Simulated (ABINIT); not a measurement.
Planning a run of ABINIT 10.8.3.22 (patched build) on H (I4/mmm). The input:

```
acell 3*1.0 Angstrom
rprim 
  -2.159025810000 2.159025810000 1.853359060000
  2.159025810000 -2.159025810000 1.853359060000
  2.159025810000 2.159025810000 -1.853359060000
ntypat 1
znucl 1
natom 2
typat 1 1
xred 
  0.899945560000 0.899945560000 0.000000000000
  0.100054440000 0.100054440000 0.000000000000
pp_dirpath "pseudos"
pseudos "H.upf"
ecut 32
ngkpt 8 8 8
nshiftk 1
shiftk 0.11 0.21 0.31
kptopt 3
chksymbreak 0
iscf -2
irdden 1
istwfk *1
nband 15
nbdbuf 4
tolwfr 1e-09
nstep 60
prtvol 0
indata_prefix "in"
outdata_prefix "out"
tmpdata_prefix "tmp"
```

```sh
abinit run.abi > log
```

Question: Estimate wall time and host memory on 1 MPI rank of Intel Xeon 6975P-C (Granite Rapids), shared host.

It took 96 s; on shared hardware allow 48 s to 3.2 min. Peak host memory was 0.3 GiB.

[Paths, hosts, dates, memory and timing lines, banners, echoed tables and standing remarks are left out of the program output.]

[Logs are printed without paths, hosts, clocks, repeated set-up lines and the standing remarks that a program may print on its own settings, such as how far it seeks lower states.]

[Runs of the session that timed out or met a known fault of the program may be left out.]

[Hosts, paths, dates, database ids (printed as entryN), source tags and the programs' standing remarks are cut or masked in the printed files.]

[G0W0 gaps are taken among the corrected bands and points alone; a level outside them can change the order at an edge.]

[Where the unnamed code stands beside ABINIT at settings called matched, ABINIT's density can come from a denser mesh and the files from another edition; pairs whose starting gaps differed by over 0.03 eV were left out, so agreement reads better than it is.]
